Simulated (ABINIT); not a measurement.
Computed results, one entry a study.

## Phonons of CsH (Fm-3m) against volume

It takes space group Fm-3m (No. 225, cubic). Conventional cell: a = 6.095 Å, b = 6.095 Å, c = 6.095 Å, α = 90.00°, β = 90.00°, γ = 90.00°. Cs has 6 H at 3.05 Å nearest. Nearest to H lie 6 Cs at 3.05 Å. Farther neighbours are not listed.

```
method                                                             : DFT LDA, scalar-relativistic, plane waves, PseudoDojo norm-conserving pseudopotentials
program                                                            : ABINIT 10.8.3
settings of one run                                                : cutoff 31 Ha, 6×6×6 k-mesh, nonlocal form Legendre, fixed occupations, tolvrs 1.00e-10, 2×2×2 q-mesh
notes                                                              : The database entry behind the starting cell differs from later determinations by our own check (0.1 to 0.3 % short, probably kX units). The program’s warnings: ASR/=0 not allowed with q/=0 => ASR reset to 0 locally 
. These are harmonic frequencies at zero temperature: anharmonic shifts and linewidths and thermal expansion are left out. Spin-orbit coupling is left out, which can matter for the heavy elements here. The q mesh stands for a supercell only 8.6 Å across, so branches between the solved wavevectors are rough.
space group after relaxation                                       : Fm-3m
volume per atom                                                    : 28.3 Å³
highest optical zone-centre mode (no LO-TO term)                   : 452.2 cm⁻¹
highest mode moved by the LO-TO term                               : 723.6 cm⁻¹
mean high-frequency dielectric constant                            : 3.64
largest Born charge in size (third of the trace)                   : 1.16 e
mean static dielectric constant                                    : 9.33
q mesh                                                             : 2×2×2
lowest mode on the q mesh (acoustic ones at the zone centre apart) : 27.4 cm⁻¹
zero-point energy per atom                                         : 56.8 meV
heat capacity at 300 K                                             : 19.4 J/(mol atoms K)
vibrational entropy at 300 K                                       : 35.8 J/(mol atoms K)
bulk modulus                                                       : 11.9 GPa
mean Grüneisen parameter on the path                               : 0.55
imaginary modes on the q mesh                                      : none
```

The mean mode Grüneisen parameter of CsH (Fm-3m) on the path is 0.55. CsH (Fm-3m) is dynamically stable on the 2×2×2 mesh; its spectrum reaches 740 cm⁻¹.

Measured cost of this study's runs, whether or not they are used above (ABINIT, LDA, CsH, 2 atoms, k-mesh 6×6×6), on shared hosts:

| run | cutoff | q-mesh | hardware | runs | wall time |
| --- | --- | --- | --- | --- | --- |
| single point | 31 Ha | – | 4 MPI ranks of Arm Neoverse V1 | 4 | 6.4 to 8.1 s each |
| relax cell and atoms | 39 Ha | – | 4 MPI ranks of Arm Neoverse V1 | 1 | 33 s |
| non-self-consistent bands | 31 Ha | – | 4 MPI ranks of Arm Neoverse V1 | 1 | 6.2 s |
| zone-centre linear response | 31 Ha | – | 4 MPI ranks of Arm Neoverse V1 | 3 | 2.1 to 2.2 min each |
| zone-centre analysis | 31 Ha | – | 1 thread of Arm Neoverse V1 | 1 | 0.51 s |
| phonons by linear response | 31 Ha | 2×2×2 | 4 MPI ranks of Arm Neoverse V1 | 3 | 3.3 to 3.5 min each |
| phonon dispersion | 31 Ha | 2×2×2 | 1 thread of Arm Neoverse V1 | 2 | 0.62 to 0.63 s each |
| phonon density of states | 31 Ha | 2×2×2 | 1 thread of Arm Neoverse V1 | 3 | 1.6 s each |

Each time is that of one step. Some steps read the files of earlier runs, which need not all be listed here.

[Host names and launcher messages were left out of these logs when they were recorded.]

[Logs are printed without paths, hosts, clocks, repeated set-up lines and the standing remarks that a program may print on its own settings, such as how far it seeks lower states.]

[Hosts, paths, dates, database ids (printed as entryN), source tags and the programs' standing remarks are cut or masked in the printed files.]
